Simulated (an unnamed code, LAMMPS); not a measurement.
# Molecular dynamics of ionic liquid EMIM+ Br- at 450 K (160 atoms)

Aim: follow ionic liquid EMIM+ Br- at 450 K (160 atoms) for a short time with forces from DFT, then look at structure and electrons in the last frame.

Main program and level: unnamed code; Kohn-Sham DFT, PBEsol, PAW (set soft_2), plane waves.

**1. The starting structure**

The cell holds 160 atoms: 48 C, 16 N, 88 H and 8 Br. Its edges and angles: a = 12.179 Å, b = 12.179 Å, c = 12.179 Å, α = 90.0°, β = 90.0°, γ = 90.0°. 8 EMIM+, 8 Br- placed at random, at 1.41 g/cm³; overlaps pushed apart, then 10 ps at 700 K with Joung-Cheatham ions (J. Phys. Chem. B 112, 9020 (2008)); MMFF94 bonds, angles, torsions, charges and radii (Halgren, J. Comput. Chem. 17, 490 (1996)) in harmonic and 12-6 forms; charges of ions scaled by 0.8. Snapshot after 30 ps at 450 K and fixed volume.

What the set-up can't give: The network of contacts between molecules at the start is that of the classical potential that made the cell, and needn't be the one that DFT or experiment would give. The functional has no dispersion term, which matters for the binding between molecules or layers. The density was typed from a rule of thumb and may lie off the real one at this temperature. The Brillouin zone is sampled at Γ only, in a cell whose shortest periodic width is 12 Å.

**2. How the cell was made**

A classical potential makes the cell.

This step: classical MD, Joung-Cheatham ions (J. Phys. Chem. B 112, 9020 (2008)); MMFF94 bonds, angles, torsions, charges and radii (Halgren, J. Comput. Chem. 17, 490 (1996)) in harmonic and 12-6 forms; charges of ions scaled by 0.8 (LAMMPS 22 Jul 2025 - Update 4).

Contents of in.lmp:

```
# ionic liquid EMIM+ Br-
units real
atom_style full
boundary p p p
bond_style harmonic
angle_style harmonic
dihedral_style opls
improper_style harmonic
special_bonds lj 0 0 0.5 coul 0 0 0.75
read_data data.lmp
neigh_modify delay 0 every 1 check yes one 4000
comm_modify cutoff 12.0
timestep 0.5
thermo_style custom step time temp pe press density
thermo_modify norm yes
# push overlapping molecules apart
pair_style soft 2.6
pair_coeff * * 0.0
variable a equal ramp(1,60)
fix ad all adapt 1 pair soft a * * v_a
velocity all create 700 587847 mom yes dist gaussian
fix lim all nve/limit 0.03
fix lan all langevin 700 700 50 587848 zero yes
thermo 1000
run 3000 post no
unfix ad
pair_style lj/cut/coul/long 9.0
pair_modify mix arithmetic tail yes
pair_coeff 1 1 0.0678 3.3680   # C
pair_coeff 2 2 0.0721 3.1460   # N
pair_coeff 3 3 0.0678 3.5860   # C
pair_coeff 4 4 0.0678 3.3270   # C
pair_coeff 5 5 0.0216 2.5400   # H
pair_coeff 6 6 0.0270 4.9017   # Br
# [... 18 lines left out ...]
compute msd all msd com yes
thermo 7500
fix md all nvt temp 450 450 100
run 30000 post no
print "== T450: mean square displacement over the hold $(c_msd[4]:%.2f) A^2"
unfix md
uncompute msd
write_dump all custom T450.dump id type xs ys zs modify sort id
```

Command:

```console
> lmp -in in.lmp -log none -nocite
```

Numbers of over 12 decimals in the logs are rounded to 6 here.

The program printed:

```text
LAMMPS (22 Jul 2025 - Update 4)
Reading data file ...
  orthogonal box = (0 0 0) to (12.17923 12.17923 12.17923)
  160 atoms
  orthogonal box = (0 0 0) to (12.17923 12.17923 12.17923)
  152 bonds
  264 angles
  232 dihedrals
  40 impropers
   Step          Time           Temp          PotEng         Press         Density
         0   0              700            0.29280081     3376.2933      1.4050009
      1000   500            606.38044      1.6456877      4159.439       1.4050009
      2000   1000           609.17529      1.8966416      12924.228      1.4050009
      3000   1500           613.01953      1.6156401      13285.035      1.4050009
PPPM initialization ...
  G vector (1/distance) = 0.27830561
  grid = 6 6 6
  estimated relative force accuracy = 5.5273571e-05
   Step          Time           Temp          PotEng         Press         Density
[... 14 lines left out ...]
      2000   1000           526.66774     -1.1967404      15253.8        1.4050009
   Step          Time           Temp          PotEng         Press         Density
      2000   1000           526.66774     -1.1967404      15253.8        1.4050009
[... 5 lines left out ...]
   Step          Time           Temp          PotEng         Press         Density
[... 4 lines left out ...]
   Step          Time           Temp          PotEng         Press         Density
[... 2 lines left out ...]
     30000   29000          436.71317     -1.590323       11377.27       1.4050009
     37500   36500          493.24081     -1.6195104      16369.057      1.4050009
     45000   44000          444.50879     -1.6462541      16232.945      1.4050009
     47000   46000          422.58906     -1.7099621      14761.109      1.4050009
== T450: mean square displacement over the hold 7.29 A^2
```

The input also reads data.lmp (atoms, bonds and types; not printed here).

**3. Single point at the start**

A single point comes first, to see the forces before anything moves.

Contents of input.yaml:

```yaml
crystal:
  lattice:
    - [12.17923, 0.0, 0.0]
    - [0.0, 12.17923, 0.0]
    - [0.0, 0.0, 12.17923]
  atoms:
    - { symbol: C, position: [0.43488, 0.61686, 0.13377] }
    - { symbol: C, position: [0.40285, 0.73459, 0.10514] }
    - { symbol: "N", position: [0.48399, 0.81498, 0.13679] }
    - { symbol: C, position: [0.50768, 0.83498, 0.25076] }
    - { symbol: C, position: [0.58386, 0.92118, 0.25616] }
    - { symbol: "N", position: [0.60742, 0.94842, 0.15515] }
    - { symbol: C, position: [0.68529, 0.03622, 0.1217] }
    - { symbol: C, position: [0.54192, 0.89473, 0.0802] }
    - { symbol: H, position: [0.39249, 0.55204, 0.09094] }
    - { symbol: H, position: [0.41533, 0.59884, 0.21913] }
    - { symbol: H, position: [0.52231, 0.61594, 0.11072] }
    - { symbol: H, position: [0.39718, 0.75187, 0.01629] }
    - { symbol: H, position: [0.3204, 0.76829, 0.12993] }
    - { symbol: H, position: [0.4686, 0.7839, 0.31222] }
    - { symbol: H, position: [0.63333, 0.94614, 0.32523] }
    - { symbol: H, position: [0.76155, 0.99399, 0.08916] }
    - { symbol: H, position: [0.7143, 0.07687, 0.19834] }
    - { symbol: H, position: [0.64957, 0.09859, 0.06865] }
    - { symbol: H, position: [0.53105, 0.92636, 0.99754] }
    - { symbol: C, position: [0.90612, 0.26042, 0.676] }
    - { symbol: C, position: [0.90063, 0.33861, 0.5848] }
    - { symbol: "N", position: [0.78476, 0.36626, 0.56463] }
    - { symbol: C, position: [0.72198, 0.42481, 0.64591] }
    - { symbol: C, position: [0.61434, 0.4221, 0.61295] }
    - { symbol: "N", position: [0.61412, 0.35164, 0.52214] }
    - { symbol: C, position: [0.51287, 0.31404, 0.47045] }
    - { symbol: C, position: [0.71553, 0.33416, 0.48562] }
    - { symbol: H, position: [0.98766, 0.22851, 0.67962] }
    - { symbol: H, position: [0.84568, 0.19659, 0.66764] }
    - { symbol: H, position: [0.88649, 0.30291, 0.75689] }
    - { symbol: H, position: [0.94211, 0.40976, 0.61082] }
    - { symbol: H, position: [0.94151, 0.29669, 0.52048] }
    [... 122 atom lines left out ...]
    - { symbol: Br, position: [0.84086, 0.04655, 0.44575] }
    - { symbol: Br, position: [0.51982, 0.70901, 0.82654] }
    - { symbol: Br, position: [0.73386, 0.38229, 0.18849] }
    - { symbol: Br, position: [0.21889, 0.29822, 0.62639] }
    - { symbol: Br, position: [0.20933, 0.83435, 0.40607] }
    - { symbol: Br, position: [0.15169, 0.56385, 0.07833] }
kpoints:
  mp_grid: { grid: [1, 1, 1] }
hamiltonian:
  xc: pbesol
scf:
  occupations: { method: fixed }
output:
  forces: true
```

Command:

```console
> dft run input.yaml --threads 4 --pin off --max-ram 8192MiB --backend cpu --events-out ev --progress --plain --runs-dir out
```

The program printed:

```text
Engine: dft, aarch64-unknown-linux-gnu
Pseudopotentials: kind: paw
Pseudopotential: C, paw, valence charge 4, recommended cutoff 420 eV (normal), C.paw
Pseudopotential: N, paw, valence charge 5, recommended cutoff 420 eV (normal), N.paw
Pseudopotential: H, paw, valence charge 1, recommended cutoff 420 eV (normal), H.paw
Pseudopotential: Br, paw, valence charge 7, recommended cutoff 420 eV (normal), Br.paw
Functional definition: PBEsol
  exchange = pbesol_x
  correlation = pbesol_c
Crystal: 160 atoms, lattice volume = 1806.590 Å³
Basis set: ecut = 420 eV, 35513 PW (Γ), exchange–correlation on 180×180×180 points (8 copies of the dense FFT grid, shifted against one another)
Bands: 368, of which v1, the nominal top of the filled ones, is band 208 counted from 1 (207 counted from 0)
Symmetry: 1 space group operations
Space group: P1 (ITA 1), of the structure as read, at distance tolerance 1.2e-4 Å
k-points: 1
Non-local potential: C, projectors of the file, l = 0: 2, l = 1: 2, l = 2: 1
Non-local potential: N, projectors of the file, l = 0: 2, l = 1: 2, l = 2: 1
Non-local potential: H, projectors of the file, l = 0: 2, l = 1: 1
Non-local potential: Br, projectors of the file, l = 0: 2, l = 1: 2, l = 2: 2
PAW form: soft (Blöchl's): semilocal exchange-correlation on the pseudo side does not see the compensation charge
PAW frozen core: C, regenerated for the run's functional, and the local potential with it (the file was generated under x = pbe(κ = 0.804, μ = 0.219515), c = pbe(β = 0.066725))
PAW frozen core: N, regenerated for the run's functional, and the local potential with it (the file was generated under x = pbe(κ = 0.804, μ = 0.219515), c = pbe(β = 0.066725))
PAW frozen core: Br, regenerated for the run's functional, and the local potential with it (the file was generated under x = pbe(κ = 0.804, μ = 0.219515), c = pbe(β = 0.066725))
PAW one-centre angular grid: C, 110 points (default); XC on 64 Gauss nodes
PAW one-centre angular grid: N, 110 points (default); XC on 64 Gauss nodes
PAW one-centre angular grid: H, 110 points (default); XC on 64 Gauss nodes
PAW one-centre angular grid: Br, 110 points (default); XC on 64 Gauss nodes
Initial density: superposition of atomic densities (neutral atoms: chi_scale 0, normalization atom), corrected by the library's trained network
Initial wavefunctions: pseudopotential atomic-orbital guess
Functional: x = pbesol(κ = 0.804, μ = 0.123457), c = pbesol(β = 0.046)
SCF iter   1: F=—  HF=-41178.925137 eV  |F-HF|=—  |Δ(HF+E_count)|=         —  Δρ=7.86e-3  dr2=1.57e0  ethr=1.77e-3  ⟨swp⟩=6.0  Hψ=1182  notcnv=0  defer=158
preconditioner: auto → Resta (q_TF=auto, 2.136 Å⁻¹)  ε∞=2.4  [insulator: Δε(μ)=2.925 eV  Ē_g=14.588 eV  n_scr=304 (ndim 8)  ℏωp=17.1 eV  f_vac=0.152  ε∞_Penn≈2.4]
SCF iter   2: F=—  HF=-41178.562530 eV  |F-HF|=—  |Δ(HF+E_count)|=   3.63e-1  Δρ=3.30e-3  dr2=2.46e-1  ethr=3.78e-4  ⟨swp⟩=2.0  Hψ=537  notcnv=0  defer=158
SCF iter   3: F=—  HF=-41178.521523 eV  |F-HF|=—  |Δ(HF+E_count)|=   4.10e-2  Δρ=1.54e-3  dr2=6.44e-2  ethr=5.90e-5  ⟨swp⟩=3.0  Hψ=402  notcnv=0  defer=60
automatic band count: iteration 3 solves 270 bands in place of 368: the levels show a gap, and the empty bands left out lie too high to hold charge; the band table lists the bands solved (type scf.n_extra_bands for more)
SCF iter   4: F=—  HF=-41178.512929 eV  |F-HF|=—  |Δ(HF+E_count)|=   8.59e-3  Δρ=4.89e-4  dr2=6.32e-3  ethr=1.55e-5  ⟨swp⟩=3.0  Hψ=434  notcnv=0  defer=60
SCF iter   5: F=—  HF=-41178.513725 eV  |F-HF|=—  |Δ(HF+E_count)|=   7.96e-4  Δρ=2.16e-4  dr2=1.02e-3  ethr=1.52e-6  ⟨swp⟩=2.0  Hψ=422  notcnv=0  defer=60
SCF iter   6: F=—  HF=-41178.514041 eV  |F-HF|=—  |Δ(HF+E_count)|=   3.16e-4  Δρ=9.02e-5  dr2=1.78e-4  ethr=2.44e-7  ⟨swp⟩=2.0  Hψ=423  notcnv=0  defer=59
SCF iter   7: F=—  HF=-41178.514094 eV  |F-HF|=—  |Δ(HF+E_count)|=   5.36e-5  Δρ=2.75e-5  dr2=1.61e-5  ethr=4.28e-8  ⟨swp⟩=2.0  Hψ=423  notcnv=0  defer=58
SCF iter   8: F=—  HF=-41178.516702 eV  |F-HF|=—  |Δ(HF+E_count)|=   2.61e-3  Δρ=1.16e-5  dr2=3.04e-6  ethr=3.86e-9  ⟨swp⟩=2.0  Hψ=475  notcnv=0  defer=55
SCF iter   9: F=—  HF=-41178.516705 eV  |F-HF|=—  |Δ(HF+E_count)|=   2.50e-6  Δρ=4.45e-6  dr2=4.67e-7  ethr=7.32e-10  ⟨swp⟩=2.0  Hψ=420  notcnv=0  defer=55
SCF iter  10: F=-41178.516705 eV  HF=-41178.516705 eV  |F-HF|=5.05e-8  |Δ(HF+E_count)|=   5.35e-7  Δρ=1.53e-6  dr2=5.86e-8  ethr=2.40e-11  ⟨swp⟩=5.0  Hψ=892  notcnv=0
SCF 1 converged in 10 iterations: F = -41178.516705 eV  dr2 = 5.86e-8
  greatest PAW one-centre occupation: 0.913 electrons in one spin orbital (limit 2), on the Br atom at site 159 (counted from 0), in its partial waves of l = 0
SCF converged after 10 iterations
Free energy (F): -41178.516705 eV
Harris-Foulkes:  -41178.516705 eV  (|F-HF|=5.05e-8)
Internal energy: -41178.516705 eV  (E = F + TS)
E sigma→0 (E₀):  -41178.516705 eV
Fermi energy:    0.853616 eV
--- Per-component energies (eV) ---
  E_band       = -3178.754550
  E_kinetic    = 8763.167426
  E_local      = -27615.576517  (includes V_loc(G=0)·N_el)
  E_nonlocal   = 2764.730753
  E_hartree    = 9788.549707
  E_xc         = -6078.982405
  E_vxc        = -5858.106062  (∫ρ·V_xc dr)
  E_paw        = -24226.926644  (= ΣΔE_a)
  E_vpaw       = -809.955682  (= ΣTr[D̂ρ^β])
  E_aug_tail   = -0.116183  (compensation charges beyond the density's cutoff)
  E_ewald      = -4575.563411
  E_core_change = 2.200568  (= ΣΔE_core)
  E_smearing   = -0.000000  (= −TS)
  E_closure    = 0.000000  (closes the sum)
  Σ components = -41178.516705   (vs F -41178.516705, Δ=0.00e0)
--- Forces (eV/Å), atoms counted from 1 ---
  atom   1  C      0.36368357     1.34967467    -0.05560715
  atom   2  C     -1.48154800     0.97943092    -1.73349405
  atom   3  N      1.73977205     2.66889582     2.84315590
  atom   4  C      0.49987844     0.40825862    -1.81367924
  atom   5  C     -1.44555316    -3.03117692     2.07742999
  atom   6  N     -0.42340304     1.69954986    -4.13050292
  atom   7  C      1.13400704    -1.14673362     1.32869009
  atom   8  C     -0.01747011    -0.94829642     1.63046027
  atom   9  H     -0.60903393     0.01756294    -0.82389074
  atom  10  H      0.48679369     0.09485986     0.50786041
  atom  11  H      0.16151961    -0.58174856     0.53978965
  atom  12  H      0.17795167    -0.83277874    -0.34443919
  atom  13  H      0.59650079    -0.77014247     0.58390121
  atom  14  H     -0.06958104     0.09144658     0.13060749
[...]
atom 159  Br     0.18089711     0.00461512    -0.03781271
  atom 160  Br    -0.16483647    -0.07258628     0.00980444
  max |Σ_I F_I| component: 9.11e-5 eV/Å
```

The job ended after 16 s (4 threads of Arm Neoverse V2, shared host; peak memory 2.1 GiB).

Read from the output:

* free energy: -41178.5167 eV
* free energy per atom: -257.3657 eV/atom
* SCF cycles: 10
* r.m.s. force component: 1.248 eV/Å
* longest force: 7.568 eV/Å
* Fermi energy: 0.8536 eV

The r.m.s. force component of 1.2 eV/Å sets the starting point.

Length of the force by element:

```tsv
element	coordination	atoms	mean length of the force (eV/Å)	spread	least	most
Br	all	8	0.216	0.076	0.151	0.402
C	all	48	2.58	1.41	0.643	7.57
H	all	88	1.21	1.06	0.0705	7.30
N	all	16	2.29	1.17	0.474	4.49
```

(Part 1 of 3 ends here.)

[Logs are printed without paths, hosts, clocks, repeated set-up lines and the standing remarks that a program may print on its own settings, such as how far it seeks lower states.]

[Hosts, paths, dates, database ids (printed as entryN), source tags and the programs' standing remarks are cut or masked in the printed files.]

[The MMFF94 radii named for the starting cell were scaled by 0.96; in molecules described by MMFF94, hydrogen bound to N, O or S took a small fixed 12-6 site in their place.]
